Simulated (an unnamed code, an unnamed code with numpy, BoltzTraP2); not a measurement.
# What limits the mobility in SiC (Moissanite 3C)

Aim: how strongly do carriers in SiC (Moissanite 3C) couple to the lattice, and what mobility can be expected?

Method: DFT LDA, scalar-relativistic, plane waves, PAW, in the unnamed code.

**What experiment says.**

For SiC, cubic 3C zincblende (literature value), “Insight into the structural, elastic and electronic properties of a new orthorhombic 6O-SiC polytype” (2020, pmc:7200658) quotes earlier work: band gap (indirect gap) 2.4 eV [literature value; measurement temperature and method not stated].

“Role of Spin, Phonon and Plasmon Dynamics on Ferromagnetism in Cr doped 3C-SiC” (2018, arxiv:1810.03146) reports for SiC, 3C zinc blende, by Raman scattering, 488 nm (undoped polycrystalline, with stacking faults): Raman mode (TO at Gamma) 796 cm⁻¹ [overlaps with a disorder-induced band at 789 cm-1; sample has stacking faults …].

For SiC, 3C (zinc blende) (high-purity CVD 3C-SiC wafer, 292 K), “Optical properties of silicon carbide for astrophysical applications I. New laboratory infrared reflectance spectra and optical constants” (2008, arxiv:0803.1210) gives, by FTIR reflectance, classical dispersion analysis: infrared mode (TO at Gamma) about 797.5 cm⁻¹ [TO position from reflectance band and dispersion fit; imperfect surface polish].

Most raw output is cut from this account.

## Step 1: The structure

The structure is cubic, space group F-43m (No. 216). Conventional cell: a = 4.358 Å, b = 4.358 Å, c = 4.358 Å, α = 90.00°, β = 90.00°, γ = 90.00°. Si has 4 C at 1.89 Å nearest. Nearest to C lie 4 Si at 1.89 Å. Farther neighbours are not listed.

Coordinates:

```cif
data_structure
_symmetry_space_group_name_H-M 'P 1'
_symmetry_Int_Tables_number 1
_cell_length_a 3.0816
_cell_length_b 3.0816
_cell_length_c 3.0816
_cell_angle_alpha 60.000
_cell_angle_beta 60.000
_cell_angle_gamma 60.000
_cell_volume 20.69
loop_
_atom_site_label
_atom_site_type_symbol
_atom_site_fract_x
_atom_site_fract_y
_atom_site_fract_z
_atom_site_occupancy
Si1 Si 0.00000 0.00000 0.00000 1
C2 C 0.75000 0.75000 0.75000 1
```

## Step 2: The cell as tabulated

The cell keeps its given size, so that the results do not carry the functional's error in volume. Symmetry or small forces leave the ions in place.

File input.yaml:

```yaml
crystal:
  lattice:
    - [0.0, 2.179, 2.179]
    - [2.179, 0.0, 2.179]
    - [2.179, 2.179, 0.0]
  atoms:
    - { symbol: Si, position: [0.0, 0.0, 0.0] }
    - { symbol: C, position: [0.75, 0.75, 0.75] }
kpoints:
  mp_grid: { grid: [10, 10, 10] }
hamiltonian:
  xc: lda
scf:
  occupations: { method: gaussian, width: 0.02 }
output:
  forces: true
  stress: true
  eigenvalues: true
  populations: true
```

Run with:

```console
dft run input.yaml --threads 4 --pin off --max-ram 9216MiB --backend cpu --events-out ev --progress --plain --runs-dir out
```

It took 0.6 s on 4 threads of Arm Neoverse V1, shared host; peak memory 0.27 GiB; 1.6 s of CPU time.

Numbers from this step:

```
free energy                         : -852.1948 eV
pressure                            : -4.424 GPa
energy per atom                     : -426.0974 eV
volume per atom                     : 10.35 Å³
VBM k                               : 0, 0, 0
CBM k                               : 0, -0.5, -0.5
gap on the ground-state mesh        : 1.317 eV
direct gap on the ground-state mesh : 4.510 eV
```

At this level the gap is 1.32 eV on the k-mesh of the self-consistent run, which can miss the band edges.

## Step 3: Effective masses

Central differences along 13 directions give the curvature at each extremum. Two step lengths are used, which the caption names.

input.yaml, the sections that differ from step 2:

```yaml
scf:
  occupations: { method: gaussian, width: 0.01 }
  n_extra_bands: 8
output:
  eigenvalues: true
  eigenstates:
    kpoints:
      - [0.0, -0.5, -0.5]
      - [0.0, -0.497225611, -0.497225611]
      - [0.002774389, -0.5, -0.497225611]
      - [0.002774389, -0.497225611, -0.5]
      - [0.001961789, -0.498038211, -0.496076421]
      - [-0.001961789, -0.498038211, -0.5]
      - [0.001961789, -0.496076421, -0.498038211]
      - [-0.001961789, -0.5, -0.498038211]
      [... 98 more points cut here ...]
checkpoint:
  read: start.run
  write: ck
  compress: false
  write_wavefunctions: false
  write_every: 100000
# crystal, kpoints, hamiltonian: as in step 2
```

Wall time 1.1 s (4 threads); peak memory 0.26 GiB.

This step gave:

```yaml
gap: 1.317 eV
least_direct_gap_at_the_extrema: 4.51 eV
```

Principal masses from central differences at 0.008 and 0.03 1/Å; none where several bands meet, where no mass tensor could be fitted or where the gap at the point is too small for a parabola. Band extrema:

```csv
band,point,k1,k2,k3,valleys in the zone,degeneracy,E - E_VBM (eV),direct gap there (eV),m1 (m_e),m2 (m_e),m3 (m_e),DOS mass of one valley (m_e),conductivity mass (m_e),non-parabolicity (1/eV)
conduction,X,0,-0.5,-0.5,3,1,1.317,4.51,0.223,0.223,0.658,0.32,0.286,-
valence,Γ,0,0,0,1,3,0,6.267,-,-,-,-,-,-
```

The refined gap is 1.317 eV, within a few meV of the value on the ground-state mesh. The valence top is threefold here, which spin–orbit coupling would split.

## Step 4: Deformation potentials

Levels of different cells share no zero. Differences between bands need none; single edges are taken against the potential at the nuclei.

This step: DFT LDA, scalar-relativistic, plane waves, PAW (unnamed code with numpy post-processing).

This step gave:

| Item | Value |
| --- | --- |
| bulk modulus | 212.3 GPa |
| conduction volume potential | 4.323 eV, from the electrostatic potential at the nuclei |
| valence volume potential | 3.508 eV, from the electrostatic potential at the nuclei |
| C11 | 385.5 GPa |
| C12 | 125.6 GPa |
| C44 | 243.6 GPa |
| shear deformation potential b | -2.257 eV (Bir-Pikus, valence band at Γ) |
| shear deformation potential d | -5.476 eV (Bir-Pikus, valence band at Γ) |
| Ξu of the X valleys | 9.192 eV, Herring-Vogt Xi_u of that conduction valley |
| effective acoustic potentials | 7.3, 7.78 eV, electrons and holes, as the scattering model takes them: the volume part, with a shear part where a uniaxial potential or b and d were obtained; below cubic symmetry the r.m.s. over the strain directions that were run, each counted once |
| volume deformation potential of the gap | 0.815 eV, dE_gap/dlnV |
| pressure coefficient of the gap | -3.8 meV/GPa |

Central differences at +-0.005; hydro per unit volume strain; trig: xy = yz = xz; mean over a degenerate set; potential at the nuclei: smooth potential under a Gaussian of 0.2 Å, mean over atoms; neither reference gives absolute potentials. Deformation, by row:

```
strain        band  point  kx (Å⁻¹)  ky (Å⁻¹)  kz (Å⁻¹)  dE/d(strain), from the electrostatic potential at the nuclei (eV)  the same from the deepest semicore band (eV)  lowest branch less the mean (eV)  highest branch less the mean (eV)
 hydro  conduction      X    -1.442         0         0                                                              4.323                                             -                                 -                                  -
 hydro     valence      Γ         0         0         0                                                              3.508                                             -                                 0                                  0
    zz  conduction      X    -1.442         0         0                                                              1.261                                             -                                 -                                  -
    zz  conduction      X         0         0    -1.442                                                              10.45                                             -                                 -                                  -
    zz     valence      Γ         0         0         0                                                              3.512                                             -                            -4.513                              2.257
  trig  conduction      X    -1.442         0         0                                                              0.024                                             -                                 -                                  -
  trig     valence      Γ         0         0         0                                                              0.002                                             -                            -18.97                              9.484
```

One per cent more volume, by uniform scaling, moves the gap of 1.32 eV by +8 meV.

## Step 5: Linear response at Γ

The response to fields and displacements at Γ gives ε∞, the Born charges and the optical modes.

This step: DFT LDA, scalar-relativistic, plane waves, PAW (unnamed code).

input.yaml, the sections that differ from step 3:

```yaml
scf:
  occupations: { method: fixed }
output:
  eigenvalues: true
phonons:
  method: dfpt
  dielectric: true
  rigid_motions: translations
# crystal, kpoints, hamiltonian: as in step 3
# checkpoint: removed
```

Run time: 7.6 s. Hardware: 4 threads; peak memory 0.43 GiB.

This step gave:

- CBM k: -0.5, 0, -0.5
- Γ frequencies: 0, 0, 0, 779.5, 779.5, 779.5 cm⁻¹ (negative: imaginary), no LO-TO term
- point group: -43m

ε∞:

```
6.97 0.00 0.00
0.00 6.97 0.00
0.00 0.00 6.97
```

ε₀ (ions relaxed, fixed cell):

```
10.41  0.00  0.00
 0.00 10.41  0.00
 0.00  0.00 10.41
```

Born charge (rows field, columns displacement) (e), principal values of the symmetric part by kind of site:

```
atom  atoms with these values    low  middle   high   mean
 Si1                        1   2.72    2.72   2.72   2.72
  C2                        1  -2.72   -2.72  -2.72  -2.72
```

In full for C2:

```
-2.72  0.00  0.00
 0.00 -2.72  0.00
 0.00  0.00 -2.72
```

Transverse modes. Lines of the infrared spectrum (strongest = 100):

| position (cm⁻¹) | label | IR intensity ((D/A)^2/amu), degenerate modes summed, relative |
| --- | --- | --- |
| 780 | T2 | 100 |

No LO-TO term; unit eigenvectors of the mass-weighted matrix. The modes at Γ (shares of kinetic energy by element, %):

| mode | frequency (cm⁻¹) | symmetry | Si % | C % |
| --- | --- | --- | --- | --- |
| 1 | 0.0 | T2 | 70 | 30 |
| 2 | 0.0 | T2 | 70 | 30 |
| 3 | 0.0 | T2 | 70 | 30 |
| 4 | 779.5 | T2 | 30 | 70 |
| 5 | 779.5 | T2 | 30 | 70 |
| 6 | 779.5 | T2 | 30 | 70 |

Displacements in mode 6 (779.5 cm⁻¹), the largest set to 1:
```
Si1  0.00 -0.43  0.00
C2   0.00  1.00  0.00
```

The ions raise the dielectric constant from 6.97 to 10.4, as means over the axes. At Γ itself the modes leave out the LO-TO term; with it the longitudinal polar modes lie above their transverse partners.

## Step 6: Polaron and mobility models

The masses and dielectric data now enter closed formulas: Feynman's polaron for polar coupling, and, with the potentials and the stiffness, relaxation times for acoustic, polar and impurity scattering.

This step: DFT LDA, scalar-relativistic, plane waves, PAW (unnamed code with numpy post-processing).

This step gave:

- electron hydrogenic level: 35.9 meV, effective-mass donor or acceptor, conductivity mass and static constant
- electron bohr radius: 19.3 Å
- hole hydrogenic level: 72.5 meV, effective-mass donor or acceptor, conductivity mass and static constant
- hole bohr radius: 9.54 Å
- Fröhlich estimate of the gap shift: -109.5 meV, zero-point, weak-coupling estimate
- Wannier exciton binding: 53.5, 24 meV, with eps_inf and with eps_static

Parabolic valleys; elastic rates added, polar scattering with in-scattering (Rode's ladder). Electrons at 300 K, model:

| n = N_ionised (cm^-3) | mobility (cm²/Vs) | \|S\| (uV/K) | conductivity (S/cm) | power factor (uW/cm K²) |
| --- | --- | --- | --- | --- |
| 1.00e15 | 3710 | 1006 | 0.594 | 0.601 |
| 1.00e16 | 3200 | 817 | 5.13 | 3.43 |
| 1.00e17 | 1960 | 639 | 31.4 | 12.8 |
| 1.00e18 | 758 | 457 | 122 | 25.4 |
| 1.00e19 | 329 | 254 | 528 | 34 |
| 1.00e20 | 179 | 88 | 2870 | 22.3 |

Parabolic valleys; elastic rates added, polar scattering with in-scattering (Rode's ladder). Holes at 300 K, model:

```csv
n = N_ionised (cm^-3),mobility (cm²/Vs),|S| (uV/K),conductivity (S/cm),power factor (uW/cm K²)
1.00e15,305,1198,0.0489,0.0702
1.00e16,296,1003,0.475,0.478
1.00e17,261,814,4.19,2.77
1.00e18,179,636,28.7,11.6
1.00e19,91.8,456,147,30.6
1.00e20,60.6,248,972,59.7
```

Isotropic Froehlich model, one effective LO mode; binding, v, w, mass and radius near 0 K, while the mobility takes v and w at 300 K. Polarons, by row:

```csv
carrier,Froehlich alpha,alpha hw (meV),Feynman binding energy (meV),v,w,model mass v²/w² (band masses),radius (Å),Hellwarth mobility at 300 K (cm²/Vs)
electron,0.287,33.9,34.2,2.98,2.91,1.05,48.2,1540
hole,0.64,75.6,76.6,3.02,2.86,1.11,14.4,318
```

300 K, model. Mobility against carriers; values in cm²/Vs:

```
carriers (cm^-3)  electron, mobility  hole, mobility
          1.0e15                3710             305
          1.0e16                3200             296
          1.0e17                1960             261
          1.0e18                 758             179
          1.0e19                 329            91.8
          1.0e20                 179            60.6
```

Models at n = N_ionised = 1e16 cm^-3; no intervalley or optical deformation scattering. The electron mobility by temperature; values in cm²/Vs:

```
temperature (K)  Hellwarth polaron  acoustic  polar optical  impurity  total
            100              5.2e6     54800          5.9e7     13600   8920
            150              79900     29800          6.4e5     21600   9190
            200              10600     19400          66300     30400   7540
            300               1540     10600           6560     49600   3200
            400                617      6850           1920     70900   1350
            500                363      4900            877     93700    702
            700                201      2960            343     1.4e5    300
```

Models at n = N_ionised = 1e16 cm^-3; no intervalley or optical deformation scattering. Hole mobility against temperature; values in cm²/Vs:

```csv
temperature (K),Hellwarth polaron,acoustic,polar optical,impurity,total
100,1.1e6,2160,1.3e7,11500,1430
150,16500,1180,1.4e5,18800,944
200,2190,764,14700,26900,638
300,318,416,1460,45000,296
400,127,270,426,65100,153
500,74.9,193,195,86900,90.8
700,41.5,117,76.2,1.4e5,44.3
```

Formulas: α = (e²/4πε₀ħ)(1/ε∞ − 1/ε₀)√(m/2ħω) with the density-of-states mass of one valley; Feynman's variational v and w at temperature (Ōsaka), with Hellwarth's mobility on the conductivity mass; acoustic rate ∝ D² kT g(E)/C; Brooks–Herring impurities; elastic rates added at each energy, and the polar term solved with its in-scattering on Rode's ladder of energies E ± ħω; hydrogenic level 13.6 eV · m/ε₀² on the conductivity mass. The relaxation-time rows were computed again from the same inputs, since a first pass had left out the in-scattering and read low.

The models took:

| Item | Value |
| --- | --- |
| masses from | DFT LDA, scalar-relativistic, plane waves, PAW  |
| coupling from | DFT LDA, scalar-relativistic, plane waves, PAW  |
| ε∞ | 6.974  |
| ε static | 10.41  |
| LO energy | 118.1 meV, effective (Hellwarth-Biaggio B) |
| longitudinal modulus | 476.4 GPa |
| potential reference | electrostatic potential at the nuclei  |
| electron DOS mass | 0.32 m_e, one valley and band |
| electron conductivity mass | 0.286 m_e |
| electron valleys or bands | 3  |
| electron deformation potential | 7.3 eV (0.5 at least) |
| hole DOS mass | 1.59 m_e, one valley and band |
| hole conductivity mass | 0.577 m_e |
| hole valleys or bands | 3  |
| hole deformation potential | 7.78 eV (0.5 at least) |

## Step 7: Results

```yaml
electron_polaron: α = 0.287, binding 34.2 meV, Hellwarth mobility (polar modes) 1540 cm²/Vs at 300 K
hole_polaron: α = 0.64, binding 76.6 meV, Hellwarth mobility (polar modes) 318 cm²/Vs at 300 K
electron_mobility_model_300_k_1e17_cm_minus3: 1960 cm²/Vs
hole_mobility_model_300_k_1e17_cm_minus3: 261 cm²/Vs
electron_hydrogenic_level: 35.9 meV, effective-mass donor or acceptor, conductivity mass and static constant
electron_bohr_radius: 19.3 Å
hole_hydrogenic_level: 72.5 meV, effective-mass donor or acceptor, conductivity mass and static constant
hole_bohr_radius: 9.54 Å
froehlich_estimate_of_the_gap_shift: -109.5 meV, zero-point, weak-coupling estimate
wannier_exciton_binding: 53.5, 24 meV, with eps_inf and with eps_static
```

In words: The relaxation-time mobilities include in-scattering, computed again from the inputs after a first pass without it. Both carriers couple weakly to the polar modes (α under 1), and a band picture holds. The continuum model cannot tell whether a carrier traps itself on a few atoms, as holes do in many halides and oxides. Two models stand side by side: the polaron model dresses the carrier and counts polar modes alone, while the relaxation-time model keeps the bare mass and adds acoustic and impurity scattering, so their mobilities need not agree. Hellwarth's formula also reads low where kT is well under the phonon energy, by about 3kT/2ħω. For electrons at 300 K and 1e16 cm⁻³ the polar optical scattering limits the model's mobility. For holes at 300 K and 1e16 cm⁻³ the acoustic scattering limits the model's mobility. These are closed-form models on parabolic, isotropic bands, good for trends. They leave out intervalley, optical deformation and piezoelectric scattering, so where polar coupling is weak the mobilities can be several times too high, for holes up to ten times. Semilocal functionals usually give gaps that are too small, and light masses that are too light along with them. The cell is held at the given size, where this functional leaves a pressure of -4.4 GPa; gaps, masses and elastic constants belong to that cell. Without spin–orbit coupling the valence top is threefold; the coupling would split off one band and change the heavy-hole masses.

Comparison with the measured values:

```
                         quantity  measured              LDA
        band gap (least gap) (eV)       2.4  1.32 (-1.08 eV)
   Raman mode, TO at Gamma (cm⁻¹)       796     780 (-2.1 %)
infrared mode, TO at Gamma (cm⁻¹)     797.5     780 (-2.3 %)
```

Measured values from pmc:7200658 (2020), arxiv:1810.03146 (2018) and arxiv:0803.1210 (2008).

How well it matches: The band gap is off by -1.08 eV: a clear miss. Local and semilocal functionals usually give gaps below the measured ones. Zero-point and thermal motion shift the measured gap. The Raman mode is off by -2.1 %: good agreement. The infrared mode is off by -2.3 %: good agreement. The grades are ours: good and fair within 3 and 7 % for the Raman mode and 3 and 7 % for the infrared mode. For Raman mode and infrared mode the calculation has a static lattice, without zero-point motion or thermal motion (measured at up to 292 K).

[Launcher and loader lines and one remark on files are left out of these logs.]

[Logs are printed without paths, hosts, clocks, repeated set-up lines and the standing remarks that a program may print on its own settings, such as how far it seeks lower states.]

[Hosts, paths, dates, database ids (printed as entryN), source tags and the programs' standing remarks are cut or masked in the printed files.]
